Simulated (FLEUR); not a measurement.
# Collinear magnetic orders of MnAu with FLEUR, part 2 of 3

Aim: find out whether MnAu carries moments, and which collinear order costs least.

FLEUR MaX-R8.1; PBE; all-electron FLAPW, Dirac cores, scalar-relativistic bands.

So far, largest spin moment in the muffin-tin sphere (μB): step 2 (order 1, typed as ferro +) 3.96; step 3 (run 2 (antiferro q=(1/2,1/2,1/2) +-)) 4.00.

## (4) Order 3, typed as antiferro q=(0,0,1/2) +-

Reversing part of the moments tests the sign of the couplings between them.

This order needs a doubled cell of 4 atoms. The mesh is halved along the doubled vector, so that both cells sample the same points. The k list default-1 (kpts.xml, not shown) is a Γ-centred 8×8×4 mesh.

inp.xml reads:

```
<?xml version="1.0" encoding="UTF-8" standalone="no"?>
<fleurInput fleurInputVersion="0.39">
   <comment>
      MnAu
   </comment>
   <calculationSetup>
      <cutoffs Kmax="3.6" Gmax="10.8" GmaxXC="10.8" numbands="0"/>
      <scfLoop itmax="90" minDistance="0.00002" maxIterBroyd="15" imix="Anderson" alpha="0.05" precondParam="0.0" spinf="2.0" sdNocoIR="T"/>
      <coreElectrons ctail="T" frcor="F" kcrel="0" coretail_lmax="0"/>
      <xcFunctional name="pbe" relativisticCorrections="F"/>
      <magnetism jspins="2"/>
      <soc l_soc="F" theta="0.0" phi="0.0" spav="F"/>
      <expertModes spex="0" secvar="F"/>
      <geometryOptimization l_f="F" forcealpha="1.0" forcemix="BFGS" epsdisp="0.00001" epsforce="0.00001"/>
      <ldaU l_linMix="F" mixParam="0.05" spinf="1.0"/>
   </calculationSetup>
   <cell>
      <bzIntegration valenceElectrons="64.0" mode="hist" fermiSmearingEnergy="0.00110248">
         <kPointListSelection listName="default-1"/>
         <xi:include xmlns:xi="http://www.w3.org/2001/XInclude" href="kpts.xml"> </xi:include>
      </bzIntegration>
      <xi:include xmlns:xi="http://www.w3.org/2001/XInclude" href="sym.xml"> </xi:include>
      <bulkLattice scale="1.0">
         <bravaisMatrix>
            <row-1>    6.0617842262754751     0.0000000000000000     0.0000000000000000</row-1>
            <row-2>    0.0000000000000000     6.0617842262754751     0.0000000000000000</row-2>
            <row-3>    0.0000000000000000     0.0000000000000000    12.1235684525509502</row-3>
         </bravaisMatrix>
      </bulkLattice>
   </cell>
   <atomSpecies>
      <species name="Manganese 3.501" element="Mn" atomicNumber="25">
         <mtSphere radius="2.56" gridPoints="847" logIncrement="0.014"/>
         <atomicCutoffs lmax="10" lnonsphr="8"/>
         <electronConfig flipSpins="F">
            <coreConfig>(1s1/2) (2s1/2) (2p1/2) (2p3/2)</coreConfig>
            <valenceConfig>(3s1/2) (3p1/2) (3p3/2) (4s1/2) (3d3/2) (3d5/2)</valenceConfig>
            <stateOccupation state="(3d3/2)" spinUp="1.2505" spinDown="0.7495"/>
            <stateOccupation state="(3d5/2)" spinUp="3.0" spinDown="0.0"/>
         </electronConfig>
         <energyParameters s="4" p="4" d="3" f="4"/>
         <lo type="SCLO" l="0" n="3" eDeriv="0"/>
         <lo type="SCLO" l="1" n="3" eDeriv="0"/>
      </species>
      <species name="Manganese -3.501" element="Mn" atomicNumber="25">
         <mtSphere radius="2.56" gridPoints="847" logIncrement="0.014"/>
         <atomicCutoffs lmax="10" lnonsphr="8"/>
         <electronConfig flipSpins="F">
            <coreConfig>(1s1/2) (2s1/2) (2p1/2) (2p3/2)</coreConfig>
            <valenceConfig>(3s1/2) (3p1/2) (3p3/2) (4s1/2) (3d3/2) (3d5/2)</valenceConfig>
            <stateOccupation state="(3d3/2)" spinUp="0.7495" spinDown="1.2505"/>
            <stateOccupation state="(3d5/2)" spinUp="0.0" spinDown="3.0"/>
         </electronConfig>
         <energyParameters s="4" p="4" d="3" f="4"/>
         <lo type="SCLO" l="0" n="3" eDeriv="0"/>
         <lo type="SCLO" l="1" n="3" eDeriv="0"/>
      </species>
      <species name="Gold (Au)" element="Au" atomicNumber="79">
         <mtSphere radius="2.56" gridPoints="847" logIncrement="0.016"/>
         <atomicCutoffs lmax="10" lnonsphr="8"/>
         <electronConfig flipSpins="F">
            <coreConfig>(1s1/2) (2s1/2) (2p1/2) (2p3/2) (3s1/2) (3p1/2) (3p3/2) (4s1/2) (3d3/2) (3d5/2) (4p1/2) (4p3/2) (5s1/2) (4d3/2) (4d5/2) (4f5/2) (4f7/2)</coreConfig>
            <valenceConfig>(5p1/2) (5p3/2) (6s1/2) (5d3/2) (5d5/2)</valenceConfig>
            <stateOccupation state="(6s1/2)" spinUp="0.500000" spinDown="0.500000"/>
         </electronConfig>
         <energyParameters s="6" p="6" d="5" f="5"/>
         <lo type="SCLO" l="1" n="5" eDeriv="0"/>
      </species>
   </atomSpecies>
   <atomGroups>
      <atomGroup species="Manganese 3.501">
         <relPos label="                   1">1.000/2.000 1.000/2.000 .0000000000</relPos>
         <force calculate="T" relaxXYZ="TTT"/>
      </atomGroup>
      <atomGroup species="Manganese -3.501">
         <relPos label="                   2">1.000/2.000 1.000/2.000 1.000/2.000</relPos>
         <force calculate="T" relaxXYZ="TTT"/>
      </atomGroup>
      <atomGroup species="Gold (Au)">
         <relPos label="                   3">.0000000000 .0000000000 -1.000/4.000</relPos>
         <relPos label="                   4">.0000000000 .0000000000 1.000/4.000</relPos>
         <force calculate="T" relaxXYZ="TTT"/>
      </atomGroup>
   </atomGroups>
   <output dos="F" band="F" slice="F">
      <bandDOS minEnergy="-.5*Htr" maxEnergy="0.5*Htr" sigma="0.015" storeEVData="T"/>
      <plotting iplot="0" polar="F">
         <plot TwoD="T" vec1="  1.0  0.0  0.0" vec2="  0.0  1.0  0.0" vec3="  0.0  0.0  1.0" zero="  0.0  0.0  0.0" file="plot"/>
      </plotting>
      <moessbauerParams electricFieldGradient="F" isomerShift="F" coreHyperfine="F" valenceHyperfine="F"/>
   </output>
</fleurInput>
```

crystal.txt reads:

```
MnAu
&input film=F cartesian=F /
3.20775807000  0.00000000000  0.00000000000
0.00000000000  3.20775807000  0.00000000000
0.00000000000  0.00000000000  6.41551614000
1.8897261246
1.0 1.0 1.0

4
25 0.50000000000  0.50000000000  0.25000000000 : 3.501
25 0.50000000000  0.50000000000  0.75000000000 : -3.501
79 0.00000000000  0.00000000000  0.00000000000
79 0.00000000000  0.00000000000  0.50000000000

&kpt div1=8 div2=8 div3=4 gamma=T /
```

On the command line:

```console
$ OMP_NUM_THREADS=1 inpgen -f crystal.txt > inpgen.log  # inp.xml is then edited as shown
$ OMP_NUM_THREADS=1 mpirun -n 4 fleur_MPI > fleur.log
```

The log of the run:

```text
[banner, memory and clock lines left out]
Welcome to FLEUR        (www.flapw.de)
      MaX-Release 8.1          (www.max-centre.eu)

 ========== k-point set info ==========
 Selected k-point list: default-1
 k-point list type: mesh
 0 x 0 x 0
 Number of k points: 48

 [... set-up left out ...]
 Iteration:     1   Distance:      24.16693407 me/bohr^3
 Iteration:     2   Distance:      15.77324801 me/bohr^3
 Iteration:     3   Distance:       9.55657845 me/bohr^3
 Iteration:     4   Distance:       6.64326810 me/bohr^3
 Iteration:     5   Distance:       6.32995804 me/bohr^3
[...]
<sumOfEigenvalues value="   -24774.7708000885">
               <coreElectrons value="-24733.3188257219"/>
               <valenceElectrons value="-41.4519743666"/>
            </sumOfEigenvalues>
         [... left out ...]
            <freeEnergy value="-40413.1680951675"/>
            <extrapolationTo0K value="-40413.1679927298"/>
         </totalEnergy>
         <densityConvergence units="me/bohr^3">
            <chargeDensity spin="1" distance="0.0000078111"/>
            <chargeDensity spin="2" distance="0.0000078105"/>
            <overallChargeDensity distance="0.0000127701"/>
            <spinDensity distance="0.0000089976"/>
         </densityConvergence>
      </iteration>
```

Run time: 42 s. Hardware: 4 MPI ranks of Intel Xeon Platinum 8488C (Sapphire Rapids), shared host; peak memory 0.37 GiB; 2.8 min of CPU time.

Spin moment in the muffin-tin sphere by atom:

| atom | spin moment in the muffin-tin sphere (μB) |
| --- | --- |
| Mn1 | 4.00 |
| Mn2 | -4.00 |
| Au3 | 0.00 |
| Au4 | 0.00 |

This step gave:

| Quantity | Value |
| --- | --- |
| free energy | -1099698.3265 eV |
| program's band gap on this mesh (in a metal only a level spacing) | 0.09097 eV |
| magnetization | 0 μB |
| final state | antiferromagnetic |

It lies 105 meV a seeded atom under the first start, and its largest moment is 4.00 μB against 3.96 μB.

## (5) Order 4, typed as antiferro q=(0,1/2,1/2) +-

Reversing part of the moments tests the sign of the couplings between them.

The cell is doubled to 4 atoms to hold this order. The mesh is halved along the doubled vector, so that both cells sample the same points. The k list default-1 (kpts.xml, not shown) is a Γ-centred 8×4×8 mesh.

inp.xml, as its differences from that of step 4:

```diff
@@ -25,4 +25,4 @@
             <row-1>    6.0617842262754751     0.0000000000000000     0.0000000000000000</row-1>
-            <row-2>    0.0000000000000000     6.0617842262754751     0.0000000000000000</row-2>
-            <row-3>    0.0000000000000000     0.0000000000000000    12.1235684525509502</row-3>
+            <row-2>    0.0000000000000000    12.1235684525509502     0.0000000000000000</row-2>
+            <row-3>    0.0000000000000000     6.0617842262754751     6.0617842262754751</row-3>
          </bravaisMatrix>
@@ -71,3 +71,3 @@
       <atomGroup species="Manganese 3.501">
-         <relPos label="                   1">1.000/2.000 1.000/2.000 .0000000000</relPos>
+         <relPos label="                   1">1.000/2.000 .0000000000 1.000/2.000</relPos>
          <force calculate="T" relaxXYZ="TTT"/>
@@ -79,4 +79,4 @@
       <atomGroup species="Gold (Au)">
-         <relPos label="                   3">.0000000000 .0000000000 -1.000/4.000</relPos>
-         <relPos label="                   4">.0000000000 .0000000000 1.000/4.000</relPos>
+         <relPos label="                   3">.0000000000 .0000000000 .0000000000</relPos>
+         <relPos label="                   4">.0000000000 1.000/2.000 .0000000000</relPos>
          <force calculate="T" relaxXYZ="TTT"/>
```

crystal.txt reads:

```
MnAu
&input film=F cartesian=F /
3.20775807000  0.00000000000  0.00000000000
0.00000000000  6.41551614000  0.00000000000
0.00000000000  3.20775807000  3.20775807000
1.8897261246
1.0 1.0 1.0

4
25 0.50000000000  0.00000000000  0.50000000000 : 3.501
25 0.50000000000  0.50000000000  0.50000000000 : -3.501
79 0.00000000000  0.00000000000  0.00000000000
79 0.00000000000  0.50000000000  0.00000000000

&kpt div1=8 div2=4 div3=8 gamma=T /
```

The log of the run:

```text
[banner, memory and clock lines left out]
Welcome to FLEUR        (www.flapw.de)
      MaX-Release 8.1          (www.max-centre.eu)

 ========== k-point set info ==========
 Selected k-point list: default-1
 k-point list type: mesh
 0 x 0 x 0
 Number of k points: 68

 [... set-up left out ...]
 Iteration:     1   Distance:      23.87625038 me/bohr^3
 Iteration:     2   Distance:      15.79112451 me/bohr^3
 Iteration:     3   Distance:       9.31883855 me/bohr^3
 Iteration:     4   Distance:       6.59361639 me/bohr^3
 Iteration:     5   Distance:       5.84874047 me/bohr^3
[...]
<sumOfEigenvalues value="   -24774.7314582687">
               <coreElectrons value="-24733.2799397634"/>
               <valenceElectrons value="-41.4515185052"/>
            </sumOfEigenvalues>
         [... left out ...]
            <freeEnergy value="-40413.1543196399"/>
            <extrapolationTo0K value="-40413.1541425113"/>
         </totalEnergy>
         <densityConvergence units="me/bohr^3">
            <chargeDensity spin="1" distance="0.0000064296"/>
            <chargeDensity spin="2" distance="0.0000065957"/>
            <overallChargeDensity distance="0.0000092205"/>
            <spinDensity distance="0.0000092016"/>
         </densityConvergence>
      </iteration>
```

The job ended after 75 s (4 MPI ranks; peak memory 0.39 GiB; 5 min of CPU time).

This step gave:

- free energy: -1099697.9516 eV
- program's band gap on this mesh (in a metal only a level spacing): 7.34e-8 eV
- magnetization: 0 μB
- final state: antiferromagnetic
- largest moment: 3.987 μB

It lies 82.5 meV a seeded atom over the first start, and its largest moment is 3.99 μB against 3.96 μB.

## (6) Start 5: no spin polarisation

Without spin polarisation no moment can form, so the difference from the other runs is what forming moments gains.

The k list default-1 (kpts.xml, not shown) is a Γ-centred 8×8×8 mesh.

inp.xml reads:

```
<?xml version="1.0" encoding="UTF-8" standalone="no"?>
<fleurInput fleurInputVersion="0.39">
   <comment>
      MnAu
   </comment>
   <calculationSetup>
      <cutoffs Kmax="3.6" Gmax="10.8" GmaxXC="10.8" numbands="0"/>
      <scfLoop itmax="90" minDistance="0.00002" maxIterBroyd="15" imix="Anderson" alpha="0.05" precondParam="0.0" spinf="2.0" sdNocoIR="T"/>
      <coreElectrons ctail="T" frcor="F" kcrel="0" coretail_lmax="0"/>
      <xcFunctional name="pbe" relativisticCorrections="F"/>
      <magnetism jspins="1"/>
      <soc l_soc="F" theta="0.0" phi="0.0" spav="F"/>
      <expertModes spex="0" secvar="F"/>
      <geometryOptimization l_f="F" forcealpha="1.0" forcemix="BFGS" epsdisp="0.00001" epsforce="0.00001"/>
      <ldaU l_linMix="F" mixParam="0.05" spinf="1.0"/>
   </calculationSetup>
   <cell>
      <bzIntegration valenceElectrons="32.0" mode="hist" fermiSmearingEnergy="0.00110248">
         <kPointListSelection listName="default-1"/>
         <xi:include xmlns:xi="http://www.w3.org/2001/XInclude" href="kpts.xml"> </xi:include>
      </bzIntegration>
      <xi:include xmlns:xi="http://www.w3.org/2001/XInclude" href="sym.xml"> </xi:include>
      <bulkLattice scale="1.0">
         <bravaisMatrix>
            <row-1>    6.0617842262754751     0.0000000000000000     0.0000000000000000</row-1>
            <row-2>    0.0000000000000000     6.0617842262754751     0.0000000000000000</row-2>
            <row-3>    0.0000000000000000     0.0000000000000000     6.0617842262754751</row-3>
         </bravaisMatrix>
      </bulkLattice>
   </cell>
   <atomSpecies>
      <species name="Manganese (Mn)" element="Mn" atomicNumber="25">
         <mtSphere radius="2.56" gridPoints="847" logIncrement="0.014"/>
         <atomicCutoffs lmax="10" lnonsphr="8"/>
         <electronConfig flipSpins="F">
            <coreConfig>(1s1/2) (2s1/2) (2p1/2) (2p3/2)</coreConfig>
            <valenceConfig>(3s1/2) (3p1/2) (3p3/2) (4s1/2) (3d3/2) (3d5/2)</valenceConfig>
            <stateOccupation state="(3d3/2)" spinUp="1.000000" spinDown="1.000000"/>
            <stateOccupation state="(3d5/2)" spinUp="1.500000" spinDown="1.500000"/>
         </electronConfig>
         <energyParameters s="4" p="4" d="3" f="4"/>
         <lo type="SCLO" l="0" n="3" eDeriv="0"/>
         <lo type="SCLO" l="1" n="3" eDeriv="0"/>
      </species>
      <species name="Gold (Au)" element="Au" atomicNumber="79">
         <mtSphere radius="2.56" gridPoints="847" logIncrement="0.016"/>
         <atomicCutoffs lmax="10" lnonsphr="8"/>
         <electronConfig flipSpins="F">
            <coreConfig>(1s1/2) (2s1/2) (2p1/2) (2p3/2) (3s1/2) (3p1/2) (3p3/2) (4s1/2) (3d3/2) (3d5/2) (4p1/2) (4p3/2) (5s1/2) (4d3/2) (4d5/2) (4f5/2) (4f7/2)</coreConfig>
            <valenceConfig>(5p1/2) (5p3/2) (6s1/2) (5d3/2) (5d5/2)</valenceConfig>
            <stateOccupation state="(6s1/2)" spinUp="0.500000" spinDown="0.500000"/>
         </electronConfig>
         <energyParameters s="6" p="6" d="5" f="5"/>
         <lo type="SCLO" l="1" n="5" eDeriv="0"/>
      </species>
   </atomSpecies>
   <atomGroups>
      <atomGroup species="Manganese (Mn)">
         <relPos label="                   1">1.000/2.000 1.000/2.000 1.000/2.000</relPos>
         <force calculate="T" relaxXYZ="TTT"/>
      </atomGroup>
      <atomGroup species="Gold (Au)">
         <relPos label="                   2">.0000000000 .0000000000 .0000000000</relPos>
         <force calculate="T" relaxXYZ="TTT"/>
      </atomGroup>
   </atomGroups>
   <output dos="F" band="F" slice="F">
      <bandDOS minEnergy="-.5*Htr" maxEnergy="0.5*Htr" sigma="0.015" storeEVData="T"/>
      <plotting iplot="0" polar="F">
         <plot TwoD="T" vec1="  1.0  0.0  0.0" vec2="  0.0  1.0  0.0" vec3="  0.0  0.0  1.0" zero="  0.0  0.0  0.0" file="plot"/>
      </plotting>
      <moessbauerParams electricFieldGradient="F" isomerShift="F" coreHyperfine="F" valenceHyperfine="F"/>
   </output>
</fleurInput>
```

crystal.txt reads:

```
MnAu
&input film=F cartesian=F /
3.20775807000  0.00000000000  0.00000000000
0.00000000000  3.20775807000  0.00000000000
0.00000000000  0.00000000000  3.20775807000
1.8897261246
1.0 1.0 1.0

2
25 0.50000000000  0.50000000000  0.50000000000
79 0.00000000000  0.00000000000  0.00000000000

&kpt div1=8 div2=8 div3=8 gamma=T /
```

The log of the run:

```text
[banner, memory and clock lines left out]
Welcome to FLEUR        (www.flapw.de)
      MaX-Release 8.1          (www.max-centre.eu)

 ========== k-point set info ==========
 Selected k-point list: default-1
 k-point list type: mesh
 0 x 0 x 0
 Number of k points: 36

 [... set-up left out ...]
 Iteration:     1   Distance:      42.50621472 me/bohr^3
 Iteration:     2   Distance:      15.08094705 me/bohr^3
 Iteration:     3   Distance:      12.37930750 me/bohr^3
 Iteration:     4   Distance:       8.26851026 me/bohr^3
 Iteration:     5   Distance:       4.77952836 me/bohr^3
[...]
<FermiEnergy value="0.3136268183" units="Htr"/>
         [... left out ...]
         <totalEnergy value="   -20206.5219346795" units="Htr">
            <sumOfEigenvalues value="   -12388.6005896055">
               <coreElectrons value="-12367.7290519394"/>
               <valenceElectrons value="-20.8715376661"/>
            </sumOfEigenvalues>
         [... left out ...]
            <freeEnergy value="-20206.5224071283"/>
            <extrapolationTo0K value="-20206.5221709039"/>
         </totalEnergy>
         <densityConvergence units="me/bohr^3">
            <chargeDensity spin="1" distance="0.0000057561"/>
         </densityConvergence>
      </iteration>
```

Wall time 9.3 s (4 MPI ranks); peak memory 0.24 GiB; 36 s of CPU time.

This step gave:

| Item | Value |
| --- | --- |
| free energy | -549847.4859 eV |
| program's band gap on this mesh (in a metal only a level spacing) | 0.002820 eV |
| final state | non-magnetic (no spin polarisation) |

It lies 1572 meV a seeded atom over the first start.

## (7) Energies of the orders

Free energies are divided by the number of seeded atoms, so that cells of unlike size compare. Wavevectors q in the names are fractions of the primitive cell's reciprocal vectors.

Orders:

```csv
start,final state,typed order kept,energy over the lowest (meV a seeded atom),largest sphere moment (μB),net moment (μB a primitive cell),mesh matched,CPU time (s)
ferro +,ferromagnetic,yes,104.9,3.964,4.063,yes,62.97
"antiferro q=(1/2,1/2,1/2) +-",antiferromagnetic,yes,17.84,4.003,0,yes,215.4
"antiferro q=(0,0,1/2) +-",antiferromagnetic,yes,0,3.998,0,yes,167
"antiferro q=(0,1/2,1/2) +-",antiferromagnetic,yes,187.4,3.987,0,yes,297.4
no spin polarisation,non-magnetic,-,1677,0,0,yes,36.5
```

(Part 2 of 3 ends here.)

[Logs and program files are shortened in this print: banners, set-up blocks, solver, clock and traceback lines can be left out without a mark of their own.]

[Logs are printed without paths, hosts, clocks, repeated set-up lines and the standing remarks that a program may print on its own settings, such as how far it seeks lower states.]

[Hosts, paths, dates, database ids (printed as entryN), source tags and the programs' standing remarks are cut or masked in the printed files.]

[Where a cell is said to come from a database of computed structures, the database is the Materials Project.]
